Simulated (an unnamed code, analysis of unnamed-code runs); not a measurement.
# KAuF4 (I4/mcm): V_F, q = 0

How does the lattice of KAuF4 (I4/mcm) respond to V_F at charge 0, and which states lie at the filling edge? The model is a cell of 48 host atoms with 1 F taken out.

Method: plane-wave PAW DFT, LDA; relaxation and single points of a defect supercell, in the unnamed code.

## (1) The structure

The cell holds 47 atoms: 8 K, 8 Au and 31 F. Its edges and angles: a = 8.199 Å, b = 8.199 Å, c = 11.128 Å, α = 90.0°, β = 90.0°, γ = 90.0°. It derives from KAuF4 (space group I4/mcm). Nearest the centre at fractional (0.417, 0.250, 0.380): Au9 at 1.91 Å, K3 at 2.60 Å, K8 at 2.60 Å, F32 at 2.67 Å, F21 at 2.74 Å, Au15 at 3.04 Å, F45 at 3.05 Å, F29 at 3.05 Å.

The host's dielectric constants go in as inputs: (2.29, 2.29, 2.43) for the electrons alone, (4.58, 4.58, 4.68) with the ions, from a response run on this crystal (DFPT, PBEsol) at that run's own cell.

The cell's shortest repeat is 8.2 Å.

Spin is on, and the cell's moment is fixed at 1 μB.

## (2) Relaxation, LDA

Each atom starts 0.05 Å or so off its site in a random direction: a symmetric start keeps its symmetry, and would miss off-centre moves and Jahn–Teller distortions. Forces are taken at the zone centre alone. The electron count is odd, so at least one spin is unpaired; this run locks the moment at 1 μB.

Contents of q0_M1.relax_smeared/input.yaml:

```yaml
crystal:
  lattice:
    - [5.79739846, 5.79739846, 0.0]
    - [-5.79739846, 5.79739846, 0.0]
    - [0.0, 0.0, 11.12776289]
  atoms:
    - { symbol: K, position: [0.0, 0.0, 0.75] }
    - { symbol: K, position: [0.0, 0.5, 0.25] }
    - { symbol: K, position: [0.5, 0.0, 0.25] }
    - { symbol: K, position: [0.5, 0.5, 0.75] }
    - { symbol: K, position: [0.0, 0.0, 0.25] }
    - { symbol: K, position: [0.0, 0.5, 0.75] }
    - { symbol: K, position: [0.5, 0.0, 0.75] }
    - { symbol: K, position: [0.5, 0.5, 0.25] }
    - { symbol: Au, position: [0.25, 0.25, 0.5] }
    - { symbol: Au, position: [0.25, 0.75, 0.0] }
    - { symbol: Au, position: [0.75, 0.25, 0.0] }
    - { symbol: Au, position: [0.75, 0.75, 0.5] }
    - { symbol: Au, position: [0.25, 0.25, 0.0] }
    - { symbol: Au, position: [0.25, 0.75, 0.5] }
    - { symbol: Au, position: [0.75, 0.25, 0.5] }
    - { symbol: Au, position: [0.75, 0.75, 0.0] }
    - { symbol: F, position: [0.08290229, 0.25, 0.62009987] }
    - { symbol: F, position: [0.08290229, 0.75, 0.12009987] }
    - { symbol: F, position: [0.58290229, 0.25, 0.12009987] }
    - { symbol: F, position: [0.58290229, 0.75, 0.62009987] }
    - { symbol: F, position: [0.08290229, 0.25, 0.37990013] }
    - { symbol: F, position: [0.08290229, 0.75, 0.87990013] }
    - { symbol: F, position: [0.58290229, 0.25, 0.87990013] }
    - { symbol: F, position: [0.58290229, 0.75, 0.37990013] }
    - { symbol: F, position: [0.41709771, 0.25, 0.37990013] }
    - { symbol: F, position: [0.41709771, 0.75, 0.87990013] }
    - { symbol: F, position: [0.91709771, 0.25, 0.87990013] }
    - { symbol: F, position: [0.91709771, 0.75, 0.37990013] }
    - { symbol: F, position: [0.25, 0.41709771, 0.87990013] }
    - { symbol: F, position: [0.25, 0.91709771, 0.37990013] }
    - { symbol: F, position: [0.75, 0.41709771, 0.37990013] }
    - { symbol: F, position: [0.75, 0.91709771, 0.87990013] }
    - { symbol: F, position: [0.41709771, 0.25, 0.62009987] }
    - { symbol: F, position: [0.41709771, 0.75, 0.12009987] }
    - { symbol: F, position: [0.91709771, 0.25, 0.12009987] }
    - { symbol: F, position: [0.91709771, 0.75, 0.62009987] }
    - { symbol: F, position: [0.25, 0.41709771, 0.12009987] }
    - { symbol: F, position: [0.25, 0.91709771, 0.62009987] }
    - { symbol: F, position: [0.75, 0.41709771, 0.62009987] }
    - { symbol: F, position: [0.75, 0.91709771, 0.12009987] }
    - { symbol: F, position: [0.25, 0.08290229, 0.12009987] }
    - { symbol: F, position: [0.25, 0.58290229, 0.62009987] }
    - { symbol: F, position: [0.75, 0.08290229, 0.62009987] }
    - { symbol: F, position: [0.75, 0.58290229, 0.12009987] }
    - { symbol: F, position: [0.25, 0.08290229, 0.87990013] }
    - { symbol: F, position: [0.25, 0.58290229, 0.37990013] }
    - { symbol: F, position: [0.75, 0.08290229, 0.37990013] }
    - { symbol: F, position: [0.75, 0.58290229, 0.87990013] }
  supercell: [1, 1, 1]
  defects: [{ vacancy: 24 }]
basis:
  ecutwfc: 420
  xc_grid: 2
hamiltonian:
  xc: lda
kpoints:
  mp_grid: { grid: [1, 1, 1] }
magnetization:
  spin_polarized: true
  initial_magnetization: 1
  spin_locking: { lock_magnetization: hard }
scf:
  occupations: { method: fermi_dirac, width: 0.01 }
  max_iter: 100
output:
  forces: true
  charged_corrections: { epsilon: [2.29, 2.29, 2.43], static_epsilon: [4.58, 4.58, 4.68] }
relax:
  f_tol: 0.01
  max_steps: 80
  random_displacement: { amplitude: 0.05, seed: 7 }
checkpoint:
  write: "../q0_M1.relax_smeared.run"
  compress: false
  write_wavefunctions: true
  write_every: 100000
```

Command:

```sh
dft run input.yaml --threads 4 --pin off --max-ram 7536MiB --backend cpu --events-out ev --progress --plain --runs-dir out
```

Numbers of over 12 decimals in the logs are rounded to 6 here.

Log:

```text
[... repeated set-up lines and file paths are left out, and long positions are rounded to six places ...]
Engine: dft, aarch64-unknown-linux-gnu
Pseudopotentials: kind: paw
Pseudopotential: K, paw, valence charge 9, recommended cutoff 420 eV (normal), K.paw
Pseudopotential: Au, paw, valence charge 19, recommended cutoff 420 eV (normal), Au.paw
Pseudopotential: F, paw, valence charge 7, recommended cutoff 420 eV (normal), F.paw
Functional definition: SPW92
  exchange = slater_x
  correlation = pw_c
Crystal: 47 atoms, lattice volume = 748.004 Å³
Basis set: ecut = 420 eV, 14613 PW (Γ), exchange–correlation on 120×120×150 points (8 copies of the dense FFT grid, shifted against one another)
Bands: 268, of which v1, the nominal top of the filled ones, is band 221 counted from 1 (220 counted from 0)
Symmetry: 1 space group operations
k-points: 1
Non-local potential: K, projectors of the file, l = 0: 3, l = 1: 2, l = 2: 2
Non-local potential: Au, projectors of the file, l = 0: 3, l = 1: 2, l = 2: 2, l = 3: 1
Non-local potential: F, projectors of the file, l = 0: 2, l = 1: 2, l = 2: 1
PAW form: soft (Blöchl's): semilocal exchange-correlation on the pseudo side does not see the compensation charge
PAW frozen core: K, regenerated for the run's functional, and the local potential with it (the file was generated under x = pbe(κ = 0.804, μ = 0.219515), c = pbe(β = 0.066725))
PAW frozen core: Au, regenerated for the run's functional, and the local potential with it (the file was generated under x = pbe(κ = 0.804, μ = 0.219515), c = pbe(β = 0.066725))
PAW frozen core: F, regenerated for the run's functional, and the local potential with it (the file was generated under x = pbe(κ = 0.804, μ = 0.219515), c = pbe(β = 0.066725))
PAW one-centre angular grid: K, 110 points (default); XC on 64 Gauss nodes
PAW one-centre angular grid: Au, 590 points (default); XC on 64 Gauss nodes
PAW one-centre angular grid: F, 110 points (default); XC on 64 Gauss nodes
Initial density: superposition of atomic densities (chi_scale 0.1, normalization cell, long waves kept (reshape's long-wave potential 0.29 eV rms))
Starting moments: Σ|m| = 1 μB on 47 of 47 sites
Initial wavefunctions: pseudopotential atomic-orbital guess
Functional: x = slater, c = lda
SCF iter   1: F=—  HF=-139527.926983 eV  |F-HF|=—  |Δ(HF+E_count)|=         —  Δρ=6.37e-2 (↑6.29e-2 ↓6.37e-2)  dr2=1.09e2  dr2_m=2.05e-1  M=1.000 μB ∫|m|=1.081 μB  β_m=0.30  ethr=3.10e-3  ⟨swp⟩=7.0  Hψ=2170  notcnv=0  defer=44
preconditioner: auto → Resta (q_TF=auto, 2.498 Å⁻¹)  ε∞=4.6  [insulator: Δε(μ)=0.068 eV  Ē_g=13.544 eV  σ=0.010 eV  W_gap=0.93  n_scr=212 (ndim 8)  ℏωp=25.8 eV  f_vac=0.116  D(μ)=6.31/eV (n_scr^D=28)  ε∞_Penn≈4.6]
spin=Collinear: Resta preconditioning applied to the charge; magnetization (m = ρ↑ − ρ↓) channel mixes plain (no charge-response kernel on spin).
SCF iter   2: F=—  HF=-139504.610972 eV  |F-HF|=—  |Δ(HF+E_count)|=    2.33e1  Δρ=3.42e-2 (↑3.18e-2 ↓3.42e-2)  dr2=3.22e1  dr2_m=3.54e-1  M=1.000 μB ∫|m|=1.085 μB  β_m=0.42  ethr=3.10e-3  ⟨swp⟩=3.0  Hψ=1010  notcnv=0  defer=78
SCF iter   3: F=—  HF=-139494.086983 eV  |F-HF|=—  |Δ(HF+E_count)|=    1.05e1  Δρ=1.44e-2 (↑1.43e-2 ↓1.44e-2)  dr2=8.39e0  dr2_m=6.57e-2  M=1.000 μB ∫|m|=1.063 μB  β_m=0.54  ethr=3.10e-3  ⟨swp⟩=2.5  Hψ=941  notcnv=0  defer=78
SCF iter   4: F=—  HF=-139490.571130 eV  |F-HF|=—  |Δ(HF+E_count)|=    3.52e0  Δρ=6.33e-3 (↑5.47e-3 ↓6.33e-3)  dr2=1.38e0  dr2_m=6.42e-3  M=1.000 μB ∫|m|=1.063 μB  β_m=0.57  ethr=1.90e-3  ⟨swp⟩=2.5  Hψ=938  notcnv=0  defer=79
SCF iter   5: F=—  HF=-139490.087354 eV  |F-HF|=—  |Δ(HF+E_count)|=   4.84e-1  Δρ=3.32e-3 (↑2.95e-3 ↓3.32e-3)  dr2=3.43e-1  dr2_m=2.27e-3  M=1.000 μB ∫|m|=1.058 μB  β_m=0.70  ethr=3.12e-4  ⟨swp⟩=2.5  Hψ=871  notcnv=0  defer=80
SCF iter   6: F=—  HF=-139489.971037 eV  |F-HF|=—  |Δ(HF+E_count)|=   1.16e-1  Δρ=1.27e-3 (↑1.12e-3 ↓1.27e-3)  dr2=4.08e-2  dr2_m=4.38e-4  M=1.000 μB ∫|m|=1.057 μB  β_m=0.67  ethr=7.77e-5  ⟨swp⟩=2.5  Hψ=856  notcnv=0  defer=80
SCF iter   7: F=—  HF=-139489.964452 eV  |F-HF|=—  |Δ(HF+E_count)|=   6.59e-3  Δρ=4.49e-4 (↑3.97e-4 ↓4.49e-4)  dr2=5.14e-3  dr2_m=9.04e-5  M=1.000 μB ∫|m|=1.055 μB  β_m=0.79  ethr=9.25e-6  ⟨swp⟩=2.5  Hψ=936  notcnv=0  defer=80
SCF iter   8: F=—  HF=-139489.965156 eV  |F-HF|=—  |Δ(HF+E_count)|=   7.04e-4  Δρ=2.06e-4 (↑1.86e-4 ↓2.06e-4)  dr2=1.32e-3  dr2_m=1.08e-5  M=1.000 μB ∫|m|=1.054 μB  β_m=0.74  ethr=1.17e-6  ⟨swp⟩=2.0  Hψ=796  notcnv=0  defer=80
SCF iter   9: F=—  HF=-139489.965684 eV  |F-HF|=—  |Δ(HF+E_count)|=   5.28e-4  Δρ=9.38e-5 (↑8.06e-5 ↓9.38e-5)  dr2=3.57e-4  dr2_m=4.03e-6  M=1.000 μB ∫|m|=1.053 μB  β_m=0.78  ethr=3.00e-7  ⟨swp⟩=2.0  Hψ=818  notcnv=0  defer=80
SCF iter  10: F=—  HF=-139489.965644 eV  |F-HF|=—  |Δ(HF+E_count)|=   3.93e-5  Δρ=6.22e-5 (↑6.03e-5 ↓6.22e-5)  dr2=1.12e-4  dr2_m=6.05e-7  M=1.000 μB ∫|m|=1.053 μB  β_m=0.73  ethr=8.10e-8  ⟨swp⟩=2.0  Hψ=815  notcnv=0  defer=80
SCF iter  11: F=—  HF=-139489.965620 eV  |F-HF|=—  |Δ(HF+E_count)|=   2.43e-5  Δρ=2.25e-5 (↑2.25e-5 ↓2.24e-5)  dr2=2.25e-5  dr2_m=2.41e-8  M=1.000 μB ∫|m|=1.053 μB  β_m=0.75  ethr=2.53e-8  ⟨swp⟩=2.0  Hψ=805  notcnv=0  defer=80
SCF iter  12: F=—  HF=-139489.965615 eV  |F-HF|=—  |Δ(HF+E_count)|=   4.71e-6  Δρ=1.32e-5 (↑1.28e-5 ↓1.32e-5)  dr2=4.79e-6  dr2_m=7.41e-9  M=1.000 μB ∫|m|=1.053 μB  β_m=0.70  ethr=5.11e-9  ⟨swp⟩=2.0  Hψ=811  notcnv=0  defer=80
SCF iter  13: F=-139489.965615 eV  HF=-139489.965615 eV  |F-HF|=1.07e-7  |Δ(HF+E_count)|=   8.53e-7  Δρ=5.00e-6 (↑5.00e-6 ↓4.91e-6)  dr2=7.33e-7  dr2_m=2.87e-9  M=1.000 μB ∫|m|=1.053 μB  ethr=5.67e-10  ⟨swp⟩=3.0  Hψ=1420  notcnv=0
SCF 1 converged in 13 iterations: F = -139489.965615 eV  dr2 = 7.33e-7
  greatest PAW one-centre occupation: 1.003 electrons in one spin orbital (limit 2), on the Au atom at site 9 (counted from 0), in its partial waves of l = 0
relax step   1: F+E_penalty+E_count = -139489.96561452 eV  Δ(F+E_penalty+E_count) = +0.000e0 eV  max|allowed force component| = 3.020e0 eV/Å  Δτ_max = 0.0000 Å  (13 SCF iters, dr2 threshold 2.50e-6 eV, accepted)
[... the SCF cycles and remarks between the steps are left out from here to the last step ...]
relax step   2: F+E_penalty+E_count = -139490.86576090 eV  Δ(F+E_penalty+E_count) = -9.001e-1 eV  max|allowed force component| = 7.831e-1 eV/Å  Δτ_max = 0.0979 Å  (7 SCF iters, dr2 threshold 1.00e-4 eV, accepted)
relax step   3: F+E_penalty+E_count = -139490.92780330 eV  Δ(F+E_penalty+E_count) = -6.204e-2 eV  max|allowed force component| = 1.848e-1 eV/Å  Δτ_max = 0.2000 Å  (7 SCF iters, dr2 threshold 3.83e-5 eV, accepted)
relax step   4: F+E_penalty+E_count = -139490.93884955 eV  Δ(F+E_penalty+E_count) = -1.105e-2 eV  max|allowed force component| = 1.144e-1 eV/Å  Δτ_max = 0.2000 Å  (9 SCF iters, dr2 threshold 2.13e-6 eV, accepted)
relax step   5: F+E_penalty+E_count = -139490.95571709 eV  Δ(F+E_penalty+E_count) = -1.687e-2 eV  max|allowed force component| = 2.171e-2 eV/Å  Δτ_max = 0.0942 Å  (9 SCF iters, dr2 threshold 8.18e-7 eV, accepted)
relax step   6: F+E_penalty+E_count = -139490.95637031 eV  Δ(F+E_penalty+E_count) = -6.532e-4 eV  max|allowed force component| = 7.825e-3 eV/Å  Δτ_max = 0.0204 Å  (7 SCF iters, accepted)
SCF iter   1: F=—  HF=-139490.956402 eV  |F-HF|=—  |Δ(HF+E_count)|=         —  Δρ=6.27e-4 (↑5.85e-4 ↓6.27e-4)  dr2=2.55e-3  dr2_m=8.65e-5  M=1.000 μB ∫|m|=1.050 μB  β_m=0.30  ethr=5.27e-6  ⟨swp⟩=4.0  Hψ=1232  notcnv=0  defer=80
SCF iter   2: F=—  HF=-139490.955909 eV  |F-HF|=—  |Δ(HF+E_count)|=   4.93e-4  Δρ=4.21e-4 (↑3.92e-4 ↓4.21e-4)  dr2=1.05e-3  dr2_m=4.39e-5  M=1.000 μB ∫|m|=1.050 μB  β_m=0.56  ethr=5.79e-7  ⟨swp⟩=1.0  Hψ=618  notcnv=0  defer=80
SCF iter   3: F=—  HF=-139490.955674 eV  |F-HF|=—  |Δ(HF+E_count)|=   2.35e-4  Δρ=8.27e-5 (↑7.58e-5 ↓8.27e-5)  dr2=8.48e-5  dr2_m=1.66e-6  M=1.000 μB ∫|m|=1.050 μB  β_m=0.52  ethr=2.37e-7  ⟨swp⟩=2.0  Hψ=801  notcnv=0  defer=80
SCF iter   4: F=—  HF=-139490.956520 eV  |F-HF|=—  |Δ(HF+E_count)|=   8.46e-4  Δρ=2.67e-5 (↑2.50e-5 ↓2.67e-5)  dr2=6.10e-6  dr2_m=2.42e-7  M=1.000 μB ∫|m|=1.050 μB  β_m=0.71  ethr=1.92e-8  ⟨swp⟩=2.0  Hψ=817  notcnv=0  defer=80
SCF iter   5: F=—  HF=-139490.956520 eV  |F-HF|=—  |Δ(HF+E_count)|=   7.81e-8  Δρ=4.72e-6 (↑4.72e-6 ↓4.65e-6)  dr2=5.08e-7  dr2_m=7.17e-10  M=1.000 μB ∫|m|=1.050 μB  β_m=0.71  ethr=1.38e-9  ⟨swp⟩=2.0  Hψ=821  notcnv=0  defer=80
SCF iter   6: F=—  HF=-139490.956520 eV  |F-HF|=—  |Δ(HF+E_count)|=   4.81e-8  Δρ=2.93e-6 (↑2.33e-6 ↓2.93e-6)  dr2=1.63e-7  dr2_m=2.92e-9  M=1.000 μB ∫|m|=1.050 μB  β_m=0.70  ethr=2.27e-11  ⟨swp⟩=4.0  Hψ=1586  notcnv=0
SCF iter   7: F=-139490.956520 eV  HF=-139490.956520 eV  |F-HF|=7.01e-9  |Δ(HF+E_count)|=   1.69e-8  Δρ=9.10e-7 (↑8.87e-7 ↓9.10e-7)  dr2=2.34e-8  dr2_m=9.29e-11  M=1.000 μB ∫|m|=1.050 μB  ethr=2.27e-11  ⟨swp⟩=3.0  Hψ=1326  notcnv=0
SCF 7 converged in 7 iterations: F = -139490.956520 eV  dr2 = 2.34e-8
relax step   7: F+E_penalty+E_count = -139490.95651985 eV  Δ(F+E_penalty+E_count) = -1.495e-4 eV  max|allowed force component| = 4.969e-3 eV/Å  Δτ_max = 0.0128 Å  (7 SCF iters, accepted)
NSCF: frozen V_eff on 1 k-points
the band table was solved once a step of the walk had ended and its energy, with any forces and stress, was formed, with the checks that follow a solve (2046 applications of the Hamiltonian). They found nothing against the state; [...]
SCF converged after 7 iterations
Stability checked in part: among states of this total moment the steps that led to this state did not find it unstable. No probe was made; neither looks for a lower state of another moment (fixed_total_moment; see scf.lower_state_search)
Magnetization: 1.0000 μB (221.0000 up, 220.0000 down)
Absolute magnetization: 1.0456 μB (∫|ρ↑−ρ↓|, with the PAW one-centre terms)
Spin contamination: 0.0010 ħ² per cell (⟨S²⟩ above its minimum at these occupations)
Per-site moments (μB) at R_I (Å): [(0.000764347, 1.040422), (0.000209682, 1.046500), (0.000414717, 1.055699), [... 44 left out ...]
Free energy (F): -139490.956520 eV
Harris-Foulkes:  -139490.956520 eV  (|F-HF|=7.01e-9)
Internal energy: -139490.956520 eV  (E = F + TS)
E sigma→0 (E₀):  -139490.956520 eV
Fermi energy:    4.628202 (↑ 5.019650, ↓ 4.381589) eV
--- Per-component energies (eV) ---
  E_band       = -5801.060756
  E_kinetic    = 13178.596619
  E_local      = -48961.238583  (includes V_loc(G=0)·N_el)
  E_nonlocal   = 3124.499613
  E_hartree    = 19343.483741
  E_xc         = -5269.614438
  E_vxc        = -6604.731713  (∫ρ·V_xc dr)
  E_paw        = -87120.567770  (= ΣΔE_a)
  E_vpaw       = -5225.221725  (= ΣTr[D̂ρ^β])
  E_aug_tail   = 0.067369  (compensation charges beyond the density's cutoff)
  E_ewald      = -33795.935615
  E_core_change = 9.752544  (= ΣΔE_core)
  E_smearing   = -0.000000  (= −TS)
  E_closure    = -0.000000  (closes the sum)
  Σ components = -139490.956520   (vs F -139490.956520, Δ=0.00e0)
--- Forces (eV/Å), atoms counted from 1 ---
  atom   1  K     -0.00141798     0.00179560     0.00021075
  atom   2  K     -0.00036895     0.00002470     0.00035317
  atom   3  K     -0.00002336    -0.00159507     0.00007648
  [... 4 atoms left out ...]
  atom   8  K     -0.00123427    -0.00015670     0.00032161
  atom   9  Au     0.00190685     0.00188352     0.00301039
  [... 5 atoms left out ...]
  atom  15  Au     0.00087711     0.00112169     0.00327602
  [... 5 atoms left out ...]
  atom  21  F     -0.00304629    -0.00335119    -0.00496871
  [... 7 atoms left out ...]
  atom  29  F      0.00000666    -0.00010645    -0.00065762
  atom  30  F     -0.00349384     0.00288689    -0.00338719
  [... 1 atom left out ...]
  atom  32  F     -0.00052671    -0.00052594    -0.00086692
  [... 12 atoms left out ...]
  atom  45  F     -0.00057469     0.00027719    -0.00044890
  atom  46  F      0.00291408    -0.00354167    -0.00298462
  [... 1 atom left out ...]
  max |Σ_I F_I| component: 4.55e-5 eV/Å
--- Band table (eV) ---
  k-point 0 ↑: bands = ["-101.7392", "-101.7327", "-101.7237", "-101.7127", [... 260 left out ...] "14.4434", "14.5031", "14.5525", "14.6699"]
  k-point 0 ↓: bands = ["-101.7391", "-101.7324", "-101.7237", "-101.7118", [... 260 left out ...] "14.4608", "14.5183", "14.5668", "14.6750"]
--- Relaxed structure (7 steps of the walk, 7 accepted, 0 SCFs on fresh bases) ---
  F+E_penalty+E_count = -139490.95651985 eV   max|allowed force component| = 4.969e-3 eV/Å
  atoms:
    - { symbol: K, position: [9.719828189946628e-6, 0.000960, 0.750095] }
    - { symbol: K, position: [3.647614227364482e-5, 0.499245, 0.252827] }
    - { symbol: K, position: [0.504960, -0.008908, 0.245130] }
    [... 4 atoms left out ...]
    - { symbol: K, position: [0.504969, 0.507062, 0.245187] }
    - { symbol: Au, position: [0.245528, 0.249071, 0.496404] }
    [... 5 atoms left out ...]
    - { symbol: Au, position: [0.749044, 0.249052, 0.500993] }
    [... 5 atoms left out ...]
    - { symbol: F, position: [0.074163, 0.249018, 0.375321] }
    [... 7 atoms left out ...]
    - { symbol: F, position: [0.259501, 0.916950, 0.377780] }
    - { symbol: F, position: [0.742161, 0.415975, 0.380410] }
    [... 1 atom left out ...]
    - { symbol: F, position: [0.428447, 0.249115, 0.608241] }
    [... 12 atoms left out ...]
    - { symbol: F, position: [0.259532, 0.580746, 0.378042] }
    - { symbol: F, position: [0.742146, 0.082340, 0.380254] }
    [... 1 atom left out ...]
```

Run time: 66 s. Hardware: 4 threads of Arm Neoverse V1, shared host; peak memory 1.4 GiB; 4.3 min of CPU time.

The steps of the relaxation:

```csv
step,energy less that of the first step (eV),largest force component (eV/Å)
1,0.0000,3.0202
2,-0.9001,0.7832
3,-0.9622,0.1848
4,-0.9732,0.1144
5,-0.9901,0.0217
6,-0.9908,0.0078
7,-0.9909,0.0050
```

The atoms that moved most (Å, from the sites as typed, ahead of the random displacement, the mean shift of all atoms taken out):

```csv
atom,dx,dy,dz,length
F17,-0.121,-0.121,0.047,0.177
F32,0.068,0.068,-0.128,0.160
F33,0.040,0.040,-0.077,0.095
K3,0.077,-0.015,-0.050,0.093
K8,-0.015,0.077,-0.050,0.093
F25,-0.040,-0.039,-0.071,0.090
F29,0.053,0.062,-0.020,0.084
F45,0.064,0.050,-0.017,0.084
```

The largest force component ends at 0.0050 eV/Å, within the tolerance of 0.01 eV/Å. The energy fell by 0.99 eV, counted from the randomly displaced start.

The atoms nearest to the centre after the run:

```csv
atom,distance (Å)
Au9,1.913
F32,2.543
K8,2.685
K3,2.697
F21,2.812
F30,2.992
F46,2.999
F45,3.004
F29,3.021
Au15,3.037
```

(Continued in part 2 of 2.)

[Logs are printed without paths, hosts, clocks, repeated set-up lines and the standing remarks that a program may print on its own settings, such as how far it seeks lower states.]

[Hosts, paths, dates, database ids (printed as entryN), source tags and the programs' standing remarks are cut or masked in the printed files.]

[A defect's name tells the site on which it was built; relaxed atoms can leave that site.]

[For some hosts the program warned that the k-mesh of the response run may be too coarse for force constants and the static dielectric constant; such warnings are not shown here.]
